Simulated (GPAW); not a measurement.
Two runs on CsHgF3 (Pm-3m).

```
Cs Hg F
1.0
     4.57000    0.00000    0.00000
     0.00000    4.57000    0.00000
     0.00000    0.00000    4.57000
Cs Hg F
1 1 3
Direct
  0.00000 0.00000 0.00000
  0.50000 0.50000 0.50000
  0.00000 0.50000 0.50000
  0.50000 0.00000 0.50000
  0.50000 0.50000 0.00000
```

The cell and positions come from the Crystallography Open Database and are kept as given unless a step says otherwise. Spin-orbit coupling is left out unless a run names it.

The first (GPAW, G0W0 on LDA, PAW, 2×2×2 mesh, 149 bands, screening to 78 eV, Godby-Needs plasmon pole) moved the gap on the mesh from 0.58 eV to 2.42 eV.

What gap does the second give (GPAW, one-shot HSE06 on LDA, PAW, 2×2×2 mesh, static)?

2.74 eV, that is +0.32 eV from the first. A hybrid holds a fixed share of exchange, and no screening is computed.

The 2×2×2 mesh is coarse for this cell, which bears on the long-range parts of exchange and screening.

Measured cost of this study's runs, whether or not they are used above (GPAW, CsHgF3, 5 atoms, cutoff 600 eV), all on 4 MPI ranks of Arm Neoverse V2, shared host:

| run | level | k-mesh | bands | screening cutoff | frequencies | wall time |
| --- | --- | --- | --- | --- | --- | --- |
| SCF | LDA | 6×6×6 | – | – | – | 11 s |
| states at fixed density | LDA | 2×2×2 | 331 | – | – | 32 s |
| G0W0 | LDA | 2×2×2 | 149 | 78 eV | plasmon pole | 14 s |
| hybrid levels | HSE06 on LDA | 2×2×2 | – | – | – | 3 s |

Each time is that of one step. Some steps read the files of earlier runs, which need not all be listed here.

[Paths, hosts, dates, memory and timing lines, banners, echoed tables and standing remarks are left out of the program output.]

[Logs are printed without paths, hosts, clocks, repeated set-up lines and the standing remarks that a program may print on its own settings, such as how far it seeks lower states.]

[Runs of the session that timed out or met a known fault of the program may be left out.]

[Hosts, paths, dates, database ids (printed as entryN), source tags and the programs' standing remarks are cut or masked in the printed files.]
